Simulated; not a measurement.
# Cd vacancy plus Te vacancy in CdTe: levels by LDA and G0W0

Wanted: localised states, quasiparticle levels and excitons of Cd vacancy plus Te vacancy in CdTe.

Calculated with an electronic-structure code; LDA, HSE06 and G0W0 in a supercell, plane waves, PAW.

This is a report of a sequence of runs, with most program output left out.

The database entry behind the starting cell differs from later determinations by our own check (an axis about 1.1 % short against later determinations), so it need not match the best structure at ambient conditions.

**1. The starting structure**

The cell holds 30 atoms: 15 Cd and 15 Te. Its edges and angles: a = 11.102 Å, b = 11.102 Å, c = 11.102 Å, α = 109.5°, β = 109.5°, γ = 109.5°. It derives from CdTe. Nearest the centre at fractional (0.000, 0.125, 0.000): Te18 at 3.19 Å, Te20 at 3.19 Å, Te27 at 3.19 Å, Cd4 at 4.12 Å, Cd15 at 4.12 Å, Cd1 at 4.12 Å, Cd14 at 4.67 Å, Cd7 at 4.67 Å.

The structure was relaxed with LDA (ions only). The runs that relaxed it are not among those shown. Spin-orbit coupling is left out unless a step names it. The default PAW set here is soft_2. Its files were made with PBE.

**2. The perfect supercell: LDA**

This step: DFT, LDA, plane waves, PAW.

The input, input.yaml:

```yaml
crystal:
  lattice:
    - [-6.41, 6.41, -6.41]
    - [6.41, 6.41, 6.41]
    - [6.41, -6.41, -6.41]
  atoms:
    - { symbol: Cd, position: [0.0, 0.0, 0.0] }
    - { symbol: Cd, position: [0.25, 0.5, 0.25] }
    - { symbol: Cd, position: [0.5, 0.0, 0.5] }
    - { symbol: Cd, position: [0.75, 0.5, 0.75] }
    - { symbol: Cd, position: [0.75, 0.25, 0.0] }
    - { symbol: Cd, position: [0.0, 0.75, 0.25] }
    - { symbol: Cd, position: [0.25, 0.25, 0.5] }
    - { symbol: Cd, position: [0.5, 0.75, 0.75] }
[... 20 atom lines left out ...]
    - { symbol: Te, position: [0.25, 0.0, 0.0] }
    - { symbol: Te, position: [0.5, 0.5, 0.25] }
    - { symbol: Te, position: [0.75, 0.0, 0.5] }
    - { symbol: Te, position: [0.0, 0.5, 0.75] }
kpoints:
  mp_grid: { grid: [2, 2, 2] }
hamiltonian:
  xc: lda
scf:
  occupations: { method: fixed }
  n_extra_bands: 11
output:
  eigenvalues: true
```

Started as:

```
$ dft run input.yaml --threads 3 --pin off --max-ram 92160MiB --backend cuda --events-out ev --progress --plain --runs-dir out --devices 1 --max-vram 13GiB  # rebuilt from the run's record
```

The job ended after 12 s (1 × NVIDIA H100 80GB HBM3 (shared by 6 runs) with 3 threads of AMD EPYC 7R13 (Zen 3), shared host; peak memory 1.1 GiB; 5.9 s of CPU time).

Numbers from this step:

```yaml
gap: 0.6101 eV
valence_top_at: k = Γ
conduction_bottom_at: k = Γ
least_direct_gap: 0.6101 eV
```

In a supercell the zone is folded, so edges from different points of the primitive zone can meet at one k.

**3. The perfect supercell: G0W0**

Now the one-shot GW correction: screening in the RPA, then the self-energy of the levels asked for.

This step: G0W0 on LDA, plane waves, PAW.

input.yaml: that of step 2 with these lines changed.

```diff
@@ -44,4 +44,6 @@
   occupations: { method: fixed }
-  n_extra_bands: 11
-output:
-  eigenvalues: true
+gw:
+  n_empty_bands: 1253
+  ecut_chi: 98.0
+  qp_bands: [v5, c5]
+  screening: { model: contour_deformation }
```

Run time: 82 s. Hardware: 1 × NVIDIA H100 80GB HBM3 (shared by 6 runs) with 3 threads; peak memory 6.1 GiB.

This step gave:

* bands summed: 1541
* RPA ε∞ on this mesh (eigenvalues): 24.81, 24.81, 24.81
* plane waves in the screening matrix: 2315
* G0W0 gap on the mesh: 1.290 eV
* k of the valence top: 0, 0, 0
* k of the conduction bottom: 0, 0, 0
* starting gap on the mesh: 0.6101 eV
* least direct G0W0 gap on the computed points: 1.290 eV

The gap on the mesh goes from 0.61 eV to 1.29 eV, a correction of +0.68 eV. Between the two edge states, bare exchange in place of the xc potential would open the gap by 5.81 eV, and correlation takes back 5.13 eV.

**4. The perfect supercell: HSE06**

HSE06 mixes in a quarter of exact exchange at short range. Exchange couples all pairs of k points, which makes a full band path dear, so levels are read on the mesh and at chosen points.

This step: DFT, HSE06, plane waves, PAW.

input.yaml: that of step 3 with these lines changed.

```diff
@@ -41,9 +41,7 @@
 hamiltonian:
-  xc: lda
+  xc: hse06
 scf:
   occupations: { method: fixed }
-gw:
-  n_empty_bands: 1253
-  ecut_chi: 98.0
-  qp_bands: [v5, c5]
-  screening: { model: contour_deformation }
+  n_extra_bands: 7
+output:
+  eigenvalues: true
```

The job ended after 55 s (1 × NVIDIA H100 80GB HBM3 (shared by 6 runs) with 3 threads; peak memory 3.1 GiB; 58 s of CPU time).

Numbers from this step:

```yaml
gap: 1.749 eV
valence_top_at: k = Γ
conduction_bottom_at: k = Γ
least_direct_gap: 1.749 eV
```

The gap stands +1.14 eV against LDA.

**5. Is the closed shell lowest? The triplet at this geometry**

This step: DFT, LDA, plane waves, PAW.

The input, input.yaml:

```yaml
crystal:
  lattice:
    - [-6.41, 6.41, -6.41]
    - [6.41, 6.41, 6.41]
    - [6.41, -6.41, -6.41]
  atoms:
    - { symbol: Cd, position: [0.3130158889, 0.5583274299, 0.3130158889] }
    - { symbol: Cd, position: [0.4993363446, 0.0054113757, 0.4993363446] }
    - { symbol: Cd, position: [0.7454218949, 0.5103177312, 0.7454218949] }
    - { symbol: Cd, position: [0.6869841111, 0.245311541, 0.0] }
    - { symbol: Cd, position: [0.0, 0.7648958362, 0.2545781051] }
    - { symbol: Cd, position: [0.2362638796, 0.2254333109, 0.4856771751] }
    - { symbol: Cd, position: [0.5143228249, 0.7397561358, 0.7505867045] }
    - { symbol: Cd, position: [0.5006636554, 0.5060750311, 0.0] }
[... 18 atom lines left out ...]
    - { symbol: Te, position: [0.2182037162, -0.0030229802, 0.0] }
    - { symbol: Te, position: [0.5066044111, 0.492296371, 0.2491012303] }
    - { symbol: Te, position: [0.7424968192, -0.0143080402, 0.4933955889] }
    - { symbol: Te, position: [0.0, 0.5041675681, 0.7523757957] }
kpoints:
  mp_grid: { grid: [2, 2, 2] }
hamiltonian:
  xc: lda
scf:
  occupations: { method: fermi_dirac, width: 0.01 }
  n_extra_bands: 14
output:
  eigenvalues: true
magnetization:
  spin_polarized: true
  initial_magnetization: 2.0
  spin_locking: { lock_magnetization: hard }
```

Run time: 13 s. Hardware: 1 × NVIDIA H100 80GB HBM3 (shared by 6 runs) with 3 threads; peak memory 1.1 GiB; 13 s of CPU time.

**6. The defect cell: LDA**

input.yaml: that of step 5 with these lines changed.

```diff
@@ -41,9 +41,17 @@
 scf:
-  occupations: { method: fermi_dirac, width: 0.01 }
-  n_extra_bands: 14
+  occupations: { method: fixed }
+  n_extra_bands: 11
 output:
   eigenvalues: true
-magnetization:
-  spin_polarized: true
-  initial_magnetization: 2.0
-  spin_locking: { lock_magnetization: hard }
+  band_densities:
+    - { bands: [v5, v5] }
+    - { bands: [v4, v4] }
+    - { bands: [v3, v3] }
+    - { bands: [v2, v2] }
+    - { bands: [v1, v1] }
+    - { bands: [c1, c1] }
+    - { bands: [c2, c2] }
+    - { bands: [c3, c3] }
+    - { bands: [c4, c4] }
+    - { bands: [c5, c5] }
+  volumetric_format: npy
```

Wall time 14 s (1 × NVIDIA H100 80GB HBM3 (shared by 6 runs) with 3 threads); peak memory 1.5 GiB; 12 s of CPU time.

Numbers from this step:

```
highest filled to lowest empty level : 0.6653 eV
highest filled level at              : k = Γ
lowest empty level at                : k = Γ
least direct gap                     : 0.6653 eV
```

Levels on the run's own zero; densities are means over the k mesh. Frontier bands, by row:

```
band  lowest (eV)  highest (eV)  share of its density within 3 A of the centre  share of the cell's volume  participation ratio
  v5        5.969           6.3                                         0.0958                      0.1074               0.3337
  v4        5.994           6.3                                         0.1183                      0.1074               0.3085
  v3        6.128         6.703                                         0.1963                      0.1074               0.1872
  v2        6.354         6.846                                         0.1415                      0.1074                0.272
  v1        6.354         6.846                                         0.1177                      0.1074               0.2706
  c1        7.511         8.838                                         0.0762                      0.1074               0.4631
  c2        8.484         8.886                                         0.0742                      0.1074               0.4903
  c3        8.484         9.216                                         0.1066                      0.1074               0.4673
  c4        8.664         9.216                                          0.094                      0.1074               0.5418
  c5        9.236         9.359                                         0.0581                      0.1074               0.5521
```

Band density in the bc plane at fractional x = 0.000, through the centre, with atoms of Cd and Te within 0.45 Å of it.

Ten steps, logarithmic in the rise over the least value, from '_' (0.00 × 1e-2 Å⁻³) to '@' (1.77 × 1e-2 Å⁻³), each cell a mean:
```
..__________________________________________________....::::..
::..__________________________..........________..::--======--
::..____________________....::--------::..____..::--========--
::..______________....::::--==++++====--::..__..::--======----
..__________......::::--==++++++++====--::____..::::------::..
__________..::....::::--++++++****++====::______............__
________..::--++**==..--==++++**++++++--::..______........____
______..::--**####==..--====++++++++==--::........::--::::..__
______..::::====..__..::--==========--::::....::==++++==--::..
____........__________....::::::::------------==**####**==::..
__............______________..--++==--==++==--++**####**==::..
..::::::::::....________..::++##%%**==++******##**####++--....
------------::..______....::++##**==++**##******++**++--....::
==++++++==--::..______..::--======++++******++====--::..::--==
**####**++==::..____....::--============++++==--::::::--==++**
%%%%%%##**==::______......::::::::::::::::::......::==++**##%%
@@@@%%##**==::..______..........______....--==++++====**##%%@@
%%######**==::..____________________..::==++**%%@@##==##%%@@%%
%%##%%%%**==::..__________________..::--====**####++++##%%####
%%@@@@##++--..__________________..::----==--::::::--++##%%%%%%
@@@@%%**==::..__________________....::----::..__..--++##%%@@@@
%%##++--::..______________________....::....____..--==**##%%%%
==--::..__________________________________________..::==++++++
________________________________________________________......
```
Columns run along b (11.1 Å), rows up along c (11.1 Å). Atoms in or near the plane, at fractional coordinates: Cd at (0.76, 0.25), Cd at (0.51, 0.50), Cd at (0.25, 0.69), Te at (0.00, 0.22), Te at (0.75, 0.50), Te at (0.50, 0.75).

Band density in the bc plane at fractional x = 0.000, through the centre, with atoms of Cd and Te within 0.45 Å of it.

Ten steps, logarithmic in the rise over the least value, from '_' (0.00 × 1e-2 Å⁻³) to '@' (2.35 × 1e-2 Å⁻³), each cell a mean:
```
::......________________________________________....::::::::::
--::....__________________......::::::::........::::----------
--::..________________..::::--==++++++==--::....::----======--
::....____________..::--==++******##**++==::....::::----------
..______________..::--==****##******##**==::......::::::::::::
__________....__....--++**##********##**==::______............
______..::::--==**++--++**********####++--..______..........__
__....::--==++****++--++******######**==::......::::::::::..__
......::--==----::::--==++****##**++==--::::::----======--::..
......::::::..____..::--==++++====--------======++****++==--..
............________..::--====++++==--==++**++==++####**==--..
..............______..::--++**####**--++####++++++**##**==::..
::::::::::::..____....--====++****++==**####++==++****==--::..
--======--::....__..::--======++====++**####++====++==--------
++****++==--::......::----========--==++++++====------====++++
########++==::......::::------::::::::--------::::--++****####
%%%%%%%%**++--........::::::....__....::--==++**++++++##%%@@@@
####@@@@##++--............________..::--++**##%%@@%%++%%@@@@%%
##%%@@@@##++--....________________..--==++++++##%%**##@@@@%%##
%%@@@@%%**==::..________________..::----==--::----++##@@@@%%##
@@@@%%**++--..____________________..::::::....::--++**%%%%@@@@
####++==::..__________________________....____..::==++**####%%
====--::..______________________________________..::--====++++
::......__________________________________________..........::
```
Columns run along b (11.1 Å), rows up along c (11.1 Å). Atoms in or near the plane, at fractional coordinates: Cd at (0.76, 0.25), Cd at (0.51, 0.50), Cd at (0.25, 0.69), Te at (0.00, 0.22), Te at (0.75, 0.50), Te at (0.50, 0.75).

The triplet lies +1.67 eV from this closed shell.

**7. The defect cell: G0W0, 2×2×2 mesh, 1253 empty bands, screening to 98 eV**

This step: G0W0 on LDA, plane waves, PAW.

input.yaml: that of step 6 with these lines changed.

```diff
@@ -42,16 +42,6 @@
   occupations: { method: fixed }
-  n_extra_bands: 11
-output:
-  eigenvalues: true
-  band_densities:
-    - { bands: [v5, v5] }
-    - { bands: [v4, v4] }
-    - { bands: [v3, v3] }
-    - { bands: [v2, v2] }
-    - { bands: [v1, v1] }
-    - { bands: [c1, c1] }
-    - { bands: [c2, c2] }
-    - { bands: [c3, c3] }
-    - { bands: [c4, c4] }
-    - { bands: [c5, c5] }
-  volumetric_format: npy
+gw:
+  n_empty_bands: 1253
+  ecut_chi: 98.0
+  qp_bands: [v5, c5]
+  screening: { model: contour_deformation }
```

Elapsed: 81 s, on 1 × NVIDIA H100 80GB HBM3 (shared by 6 runs) with 3 threads; peak memory 6.3 GiB.

This step gave:

```
bands summed                                 : 1523
RPA ε∞ on this mesh (eigenvalues)            : 13.45, 16.50, 16.50
plane waves in the screening matrix          : 2315
q-points in the mesh                         : 8
G0W0, highest filled to lowest empty level   : 1.323 eV
k of the highest filled level                : 0, 0, 0
k of the lowest empty level                  : 0, 0, 0
the same at the start                        : 0.6653 eV
Z of the highest filled level                : 0.7277
Z of the lowest empty level                  : 0.7524
least direct G0W0 gap on the computed points : 1.323 eV
```

The gap on the mesh goes from 0.67 eV to 1.32 eV, a correction of +0.66 eV. Between the two edge states, bare exchange in place of the xc potential would open the gap by 5.51 eV, and correlation takes back 4.85 eV.

**8. The defect cell: HSE06**

This step: DFT, HSE06, plane waves, PAW.

input.yaml: that of step 7 with these lines changed.

```diff
@@ -39,9 +39,7 @@
 hamiltonian:
-  xc: lda
+  xc: hse06
 scf:
   occupations: { method: fixed }
-gw:
-  n_empty_bands: 1253
-  ecut_chi: 98.0
-  qp_bands: [v5, c5]
-  screening: { model: contour_deformation }
+  n_extra_bands: 7
+output:
+  eigenvalues: true
```

It took 53 s on 1 × NVIDIA H100 80GB HBM3 (shared by 6 runs) with 3 threads; peak memory 3.2 GiB; 55 s of CPU time.

Numbers from this step:

```yaml
highest_filled_to_lowest_empty_level: 1.657 eV
highest_filled_level_at: k = Γ
lowest_empty_level_at: k = Γ
least_direct_gap: 1.657 eV
exact_exchange_fraction: 0.25
```

The gap stands +0.99 eV against LDA.

**9. Levels and corrections**

Bands near the gap of the defect cell: share of density within 3 Å of the centre, width over the mesh, and mean G0W0 correction less that of v1. Within a degenerate set only the sum of the shares has meaning.

```
band  share near centre  LDA width (eV)  mean correction (eV)     Z
  v5               0.10            0.33                 −0.04  0.72
  v4               0.12            0.31                 −0.05  0.72
  v3               0.20            0.58                 −0.03  0.72
  v2               0.14            0.49                 −0.01  0.72
  v1               0.12            0.49                 +0.00  0.73
  c1               0.08            1.33                 +0.65  0.75
  c2               0.07            0.40                 +0.61  0.75
  c3               0.11            0.73                 +0.61  0.75
  c4               0.09            0.55                 +0.62  0.74
  c5               0.06            0.12                 +0.62  0.74
```

```
level  gap, perfect (eV)  highest filled to lowest empty, defect cell (eV)
  LDA               0.61                                              0.67
HSE06               1.75                                              1.66
 G0W0               1.29                                              1.32
```

**10. What came out**

```yaml
lda_defect_cell: 0.67 eV
hse06_defect_cell: 1.66 eV
g0w0_defect_cell: 1.32 eV
g0w0_perfect_cell: 1.29 eV
supercell: 30 atoms, 2×2×2 mesh
known_limits: not at the basis limit; no spin-orbit coupling; coarse k mesh
```

**Reading.** No band shown gathers strongly near the centre, so the defect puts no clear level into the gap. G0W0 opens the host gap by +0.68 eV and the separation of highest filled and lowest empty level in the defect cell by +0.66 eV. Levels are vertical, at one geometry; charge transition levels would need relaxation in each state. The 2×2×2 mesh is coarse for this cell (its supercell is 22 Å along the shortest edge). The RPA ε∞ on it, from the LDA start, is 13.45 and 16.50; such meshes misread the long-range screening, most where the gap is narrow. The many-body steps are scalar-relativistic: spin-orbit coupling is not in them.

[Paths, hosts, dates, memory and timing lines, banners, echoed tables and standing remarks are left out of the program output.]

[Logs are printed without paths, hosts, clocks, repeated set-up lines and the standing remarks that a program may print on its own settings, such as how far it seeks lower states.]

[Runs of the session that timed out or met a known fault of the program may be left out.]

[Cells called generated may have been cut or substituted from an entry of the Crystallography Open Database or the Materials Project.]

[Hosts, paths, dates, database ids (printed as entryN), source tags and the programs' standing remarks are cut or masked in the printed files.]
